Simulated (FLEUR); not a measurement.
Records of electronic-structure calculations.

## HoN: parallel and opposed starts

It takes space group Fm-3m (No. 225, cubic). Conventional cell: a = 4.870 Å, b = 4.870 Å, c = 4.870 Å, α = 90.00°, β = 90.00°, γ = 90.00°. Nearest to Ho lie 6 N at 2.44 Å. Nearest to N lie 6 Ho at 2.44 Å. Farther neighbours and most contacts between anions are not listed.

```xyz
2
Lattice="0.0000 2.4350 2.4350 2.4350 0.0000 2.4350 2.4350 2.4350 0.0000" Properties=species:S:1:pos:R:3 pbc="T T T"
Ho    0.0000    0.0000    0.0000
N     2.4350    2.4350    2.4350
```

- method: PBE with U = 6.7 eV, J = 0.7 eV on Ho f; all-electron FLAPW, Dirac cores, scalar-relativistic bands (and 1 further level or step)
- program: FLEUR MaX-R8.1
- settings of one run: kmax 3.7 1/bohr, gmax 11.1 1/bohr, muffin tin radii Ho: 2.8, N: 1.62 bohr, lmax Ho: [10, 8], N: [6, 4], hist occupations, smearing width 0.03 eV, mixer Anderson, mixing 0.05, max iterations 130, stop 0.0001 me/bohr³, collinear spin, 8×8×8 k-mesh, double counting FLL, mesh matched on, seeded occupations whole cubic f orbitals, Hund's first rule, starting moments 4 0 μB
- cost: 4 runs, 4.3 min in all on 4 MPI ranks of Arm Neoverse V1, shared host (the runs of this entry)
- notes: The run is spin-polarised, with a total moment of 4.00 μB a cell. Known weakness: open f shell state may not be lowest. The f shell was seeded by Hund’s rules, so the run need not end in the lowest state; crystal-field states that mix several m can carry less. This is the lowest of 3 finished starts, no proof of the ground state.
- lowest state found: ferromagnetic (initial ferro +)
- largest site spin moment: 4.01 μB
- next finished state: antiferromagnetic, 0.133 meV a seeded atom higher
- orbital moment on the atom of largest spin, along its spin (spin–orbit run): 5.93 μB
- spin plus orbital moment: Ho 9.93 μB

The lowest state found is ferromagnetic, reached from the start ferro +, with moments up to 4.01 μB. The two lowest states lie so close that the mesh, the functional or spin–orbit coupling could swap them.

[Logs and program files are shortened in this print: banners, set-up blocks, solver, clock and traceback lines can be left out without a mark of their own.]

[Logs are printed without paths, hosts, clocks, repeated set-up lines and the standing remarks that a program may print on its own settings, such as how far it seeks lower states.]

[Hosts, paths, dates, database ids (printed as entryN), source tags and the programs' standing remarks are cut or masked in the printed files.]

[Where a cell is said to come from a database of computed structures, the database is the Materials Project.]
